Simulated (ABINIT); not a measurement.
## Quasiparticle gap of Diamond (Fd-3m, 2 atoms a cell) in ABINIT

Aim: the G0W0 gap of Diamond (Fd-3m, 2 atoms a cell) on LDA, step by step.

Program: ABINIT 10.8.3. Level of theory: LDA and many-body steps on it, plane waves. Results are calculated unless marked as measured.

**The experiments to reproduce.**

- Gap 5.47 eV: experimental band gap used as input; bulk crystal (quoted in “Enhanced Electron Emission Performance and Air‐Surface Stability in ScO‐Terminated Diamond for Thermionic Energy Converters”, 2024, pmc:11600692).

- Gap 5.5 eV: band gap, experimental literature value; bulk crystal (quoted in “Fermi level pinning by defects can explain the large reported carbon 1s binding energy variations in diamond”, 2019, arxiv:1902.02958).

## (1) Set-up

The structure is cubic, space group Fd-3m (No. 227). Conventional cell: a = 3.567 Å, b = 3.567 Å, c = 3.567 Å, α = 90.00°, β = 90.00°, γ = 90.00°. C has 4 C at 1.54 Å nearest.

The cell and positions come from the Crystallography Open Database and are kept as given unless a step says otherwise.

## (2) Ground state

This step: ABINIT 10.8.3; DFT, LDA, plane waves, norm-conserving pseudopotentials.

The ground-state density comes first.

File run.abi:

```
acell 3*1.0 Angstrom
rprim 
  -0.000000000000 1.783370000000 1.783370000000
  1.783370000000 -0.000000000000 1.783370000000
  1.783370000000 1.783370000000 0.000000000000
ntypat 1
znucl 6
natom 2
typat 1 1
xred 
  0.000000000000 0.000000000000 -0.000000000000
  0.250000000000 0.250000000000 0.250000000000
pp_dirpath "pseudos"
pseudos "C.upf"
ecut 37
ngkpt 10 10 10
nshiftk 1
shiftk 0 0 0
kptopt 1
chksymbreak 0
nband 9
occopt 1
tolvrs 1e-10
nstep 60
prtwf 0
indata_prefix "in"
outdata_prefix "out"
tmpdata_prefix "tmp"
```

Run with:

```console
> OMP_NUM_THREADS=1 mpirun -n 4 abinit run.abi > log
```

Numbers of over 12 decimals in the logs are rounded to 6 here.

Log:

```text
.Version 10.8.3 of ABINIT. v10.8.2 released Aug 2026.

 Symmetries : space group Fd -3 m (#227); Bravais cF (face-center cubic)
================================================================================
 Values of the parameters that define the memory need of the present run
     intxc =       0    ionmov =       0      iscf =       7    lmnmax =       4
     lnmax =       4     mgfft =      30  mpssoang =       2    mqgrid =    3001
     natom =       2  nloc_mem =       1    nspden =       1   nspinor =       1
    nsppol =       1      nsym =      48    n1xccc =    2501    ntypat =       1
    occopt =       1   xclevel =       1
-    mband =           9        mffmem =           1         mkmem =          12
       mpw =         845          nfft =       27000          nkpt =          47
================================================================================
  Rough estimation (10% accuracy) of disk space for files :
================================================================================

--------------------------------------------------------------------------------
------------- Echo of variables that govern the present computation ------------
--------------------------------------------------------------------------------
 -outvars: echo values of preprocessed input variables --------
            acell      1.8897261259E+00  1.8897261259E+00  1.8897261259E+00 Bohr

      chksymbreak           0
             ecut      3.70000000E+01 Hartree
-          fftalg         312

              ixc       -1012
              kpt      0.00000000E+00  0.00000000E+00  0.00000000E+00
                       1.00000000E-01  0.00000000E+00  0.00000000E+00
                       2.00000000E-01  0.00000000E+00  0.00000000E+00
                       3.00000000E-01  0.00000000E+00  0.00000000E+00
                       4.00000000E-01  0.00000000E+00  0.00000000E+00
                       5.00000000E-01  0.00000000E+00  0.00000000E+00
                       1.00000000E-01  1.00000000E-01  0.00000000E+00
                       2.00000000E-01  1.00000000E-01  0.00000000E+00
                       3.00000000E-01  1.00000000E-01  0.00000000E+00
   [... 36 further rows ...]
                      -3.00000000E-01  4.00000000E-01  2.00000000E-01
                      -3.00000000E-01  5.00000000E-01  2.00000000E-01
         kptrlatt       10    0    0      0   10    0      0    0   10
          kptrlen      4.76601409E+01
P           mkmem          12
            natom           2
            nband           9
            ngfft          30      30      30
             nkpt          47
            nstep          60
             nsym          48
           ntypat           1
              occ      2.000000  2.000000  2.000000  2.000000  0.000000  0.000000
[...]
prtwf           0
            rprim     -0.0000000000E+00  1.7833700000E+00  1.7833700000E+00
[...]
spgroup         227

           tolvrs      1.00000000E-10

             xred      0.0000000000E+00  0.0000000000E+00  0.0000000000E+00
[...]
znucl        6.00000

================================================================================

 chkinp: Checking input parameters for consistency.

================================================================================
== DATASET  1 ==================================================================
-   mpi_nproc: 4, omp_nthreads: 1 (-1 if OMP is not activated)

--- !DatasetInfo
iteration_state: {dtset: 1, }
dimensions: {natom: 2, nkpt: 47, mband: 9, nsppol: 1, nspinor: 1, nspden: 1, mpw: 845, }
cutoff_energies: {ecut:  37.0, pawecutdg:  -1.0, }
electrons: {nelect:   8.00000000E+00, charge:   0.00000000E+00, occopt:   1.00000000E+00, tsmear:   1.00000000E-02, }

 Real(R)+Recip(G) space primitive vectors, cartesian coordinates (Bohr,Bohr^-1):
 R(1)=  0.0000000  3.3700809  3.3700809  G(1)= -0.1483644  0.1483644  0.1483644
 R(2)=  3.3700809  0.0000000  3.3700809  G(2)=  0.1483644 -0.1483644  0.1483644
 R(3)=  3.3700809  3.3700809  0.0000000  G(3)=  0.1483644  0.1483644 -0.1483644
 Unit cell volume ucvol=  7.6551017E+01 bohr^3
 Angles (23,13,12)=  6.00000000E+01  6.00000000E+01  6.00000000E+01 degrees

 getcut: wavevector=  0.0000  0.0000  0.0000  ngfft=  30  30  30
         ecut(hartree)=     37.000   => boxcut(ratio)=   2.30135

 getcut : COMMENT -
  Note that boxcut > 2.2 ; recall that boxcut=Gcut(box)/Gcut(sphere) = 2
  is sufficient for exact treatment of convolution.
  Such a large boxcut is a waste : you could raise ecut
  e.g. ecut=   48.989798 Hartrees makes boxcut=2

--- Pseudopotential description ------------------------------------------------
- C Generated using ONCVPSP code by D. R. Hamann
-  6.00000   4.00000  180309                  znucl, zion, pspdat
12 -1012 1 -1 1234                            pspcod,pspxc,lmax,lloc,mmax
     nproj     2     2
  pspatm : epsatm=    4.35103003
         --- l  ekb(1:nproj) -->
[...]
1   -4.185684   -0.892924
 pspatm: atomic psp has been read  and splines computed

   6.96164805E+01                                ecore*ucvol(ha*bohr**3)
--------------------------------------------------------------------------------

_setup2: Arith. and geom. avg. npw (full set) are     822.485     822.457

================================================================================

--- !BeginCycle
iteration_state: {dtset: 1, }
solver: {iscf: 7, nstep: 60, nline: 4, wfoptalg: 0, }
tolerances: {tolvrs: 1.00E-10, }

     iter   Etot(hartree)      deltaE(h)  residm     vres2
 ETOT  1  -12.045968769782    -1.205E+01 1.523E-01 7.209E+01
 ETOT  2  -12.063805947232    -1.784E-02 6.665E-03 2.061E-01
 ETOT  3  -12.063825716639    -1.977E-05 3.224E-03 6.572E-03
 ETOT  4  -12.063826148751    -4.321E-07 1.602E-03 5.775E-06
 ETOT  5  -12.063826149108    -3.574E-10 1.268E-03 5.807E-09
 ETOT  6  -12.063826149108     1.030E-13 1.212E-03 4.572E-11

 At SCF step    6       vres2   =  4.57E-11 < tolvrs=  1.00E-10 =>converged.

 Cartesian components of stress tensor (hartree/bohr^3)
  sigma(1 1)=  4.06865189E-04  sigma(3 2)=  0.00000000E+00
  sigma(2 2)=  4.06865189E-04  sigma(3 1)=  0.00000000E+00
  sigma(3 3)=  4.06865189E-04  sigma(2 1)=  0.00000000E+00

--- !ResultsGS
iteration_state: {dtset: 1, }
comment   : Summary of ground state results
lattice_vectors:
- [ -0.0000000,   3.3700809,   3.3700809, ]
- [  3.3700809,  -0.0000000,   3.3700809, ]
- [  3.3700809,   3.3700809,   0.0000000, ]
lattice_lengths: [   4.76601,    4.76601,    4.76601, ]
lattice_angles: [ 60.000,  60.000,  60.000, ] # degrees, (23, 13, 12)
lattice_volume:   7.6551017E+01
convergence: {deltae:  1.030E-13, res2:  4.572E-11, residm:  1.212E-03, diffor: null, }
etotal    :  -1.20638261E+01
entropy   :   0.00000000E+00
fermie    :   3.68790911E-01
cartesian_stress_tensor: # hartree/bohr^3
- [  4.06865189E-04,   0.00000000E+00,   0.00000000E+00, ]
- [  0.00000000E+00,   4.06865189E-04,   0.00000000E+00, ]
- [  0.00000000E+00,   0.00000000E+00,   4.06865189E-04, ]
pressure_GPa:  -1.1970E+01
xred      :
- [  0.0000E+00,   0.0000E+00,   0.0000E+00,  C]
- [  2.5000E-01,   2.5000E-01,   2.5000E-01,  C]
cartesian_forces: # hartree/bohr
- [ -0.00000000E+00,  -0.00000000E+00,  -0.00000000E+00, ]
- [ -0.00000000E+00,  -0.00000000E+00,  -0.00000000E+00, ]
force_length_stats: {min:   0.00000000E+00, max:   0.00000000E+00, mean:   0.00000000E+00, }

 Integrated electronic density in atomic spheres:
 ------------------------------------------------
 Atom  Sphere_radius  Integrated_density
    1        2.00000          4.69161343
    2        2.00000          4.65376417
================================================================================

 ----iterations are completed or convergence reached----

 Mean square residual over all n,k,spin=   61.993E-07; max=  12.116E-04
 reduced coordinates (array xred) for    2 atoms
       0.000000000000      0.000000000000      0.000000000000
       0.250000000000      0.250000000000      0.250000000000
 rms dE/dt=  0.0000E+00; max dE/dt=  0.0000E+00; dE/dt below (all hartree)
    1       0.000000000000      0.000000000000      0.000000000000
    2       0.000000000000      0.000000000000      0.000000000000

 cartesian coordinates (angstrom) at end:
    1      0.000000     0.000000     0.000000
    2      0.891685     0.891685     0.891685

 cartesian forces (hartree/bohr) at end:
    1     -0.000000    -0.000000    -0.000000
    2     -0.000000    -0.000000    -0.000000
 frms,max,avg= 0.0000000E+00 0.0000000E+00   0.000E+00  0.000E+00  0.000E+00 h/b

 cartesian forces (eV/Angstrom) at end:
    1     -0.000000    -0.000000    -0.000000
    2     -0.000000    -0.000000    -0.000000
 frms,max,avg= 0.0000000E+00 0.0000000E+00   0.000E+00  0.000E+00  0.000E+00 e/A
 length scales=  1.889726125908  1.889726125908  1.889726125908 bohr
              =  1.000000000000  1.000000000000  1.000000000000 angstroms
 prteigrs : about to open file out_EIG
 Fermi (or HOMO) energy (hartree) =   0.36879   Average Vxc (hartree)=  -0.50413
 Eigenvalues (hartree) for nkpt=  47  k points:
 kpt#   1, nband=  9, wtk=  0.00100, kpt=  0.0000  0.0000  0.0000 (reduced coord)
  -0.41574    0.36879    0.36879    0.36879    0.57315    0.57315    0.57315    0.86555
   1.06680
 prteigrs : prtvol=0 or 1, do not print more k-points.

--- !EnergyTerms
iteration_state     : {dtset: 1, }
comment             : Components of total free energy in Hartree
kinetic             :  8.52275355347911E+00
hartree             :  9.56771026470832E-01
xc                  : -4.33221440732825E+00
Ewald energy        : -1.27873442426994E+01
psp_core            :  9.09412870299240E-01
local_psp           : -4.68051972096022E+00
non_local_psp       : -6.52685228369418E-01
total_energy        : -1.20638261491081E+01
total_energy_eV     : -3.28273432947746E+02
band_energy         :  3.27132636195771E-01

 Cartesian components of stress tensor (hartree/bohr^3)
  sigma(1 1)=  4.06865189E-04  sigma(3 2)=  0.00000000E+00
  sigma(2 2)=  4.06865189E-04  sigma(3 1)=  0.00000000E+00
  sigma(3 3)=  4.06865189E-04  sigma(2 1)=  0.00000000E+00

-Cartesian components of stress tensor (GPa)         [Pressure= -1.1970E+01 GPa]
- sigma(1 1)=  1.19703871E+01  sigma(3 2)=  0.00000000E+00
- sigma(2 2)=  1.19703871E+01  sigma(3 1)=  0.00000000E+00
- sigma(3 3)=  1.19703871E+01  sigma(2 1)=  0.00000000E+00

== END DATASET(S) ==============================================================
================================================================================

 -outvars: echo values of variables after computation  --------
           etotal     -1.2063826149E+01
            nband           9
             nkpt          47
          spgroup         227
 [... the other variables as echoed above ...]

 Calculation completed.
```

Wall time 3.6 s (4 MPI ranks of Arm Neoverse V1, shared host); peak memory 0.24 GiB.

Numbers from this step:

| Quantity | Value |
| --- | --- |
| total energy | -328.2734 eV |
| gap | 4.179 eV |
| k of the valence top | 0, 0, 0 |
| k of the conduction bottom | 0.4, 0.4, 0 |
| least direct gap | 5.561 eV |
| pressure | -11.97 GPa |

The gap is indirect, with the least direct gap 1.38 eV higher.

The cutoff was set for levels, not for stress, so the pressure can be off by some GPa.

[end of part 1 of 3]

[Paths, hosts, dates, memory and timing lines, banners, echoed tables and standing remarks are left out of the program output.]

[Logs are printed without paths, hosts, clocks, repeated set-up lines and the standing remarks that a program may print on its own settings, such as how far it seeks lower states.]

[Runs of the session that timed out or met a known fault of the program may be left out.]

[Hosts, paths, dates, database ids (printed as entryN), source tags and the programs' standing remarks are cut or masked in the printed files.]

[G0W0 gaps are taken among the corrected bands and points alone; a level outside them can change the order at an edge.]

[Where the unnamed code stands beside ABINIT at settings called matched, ABINIT's density can come from a denser mesh and the files from another edition; pairs whose starting gaps differed by over 0.03 eV were left out, so agreement reads better than it is.]
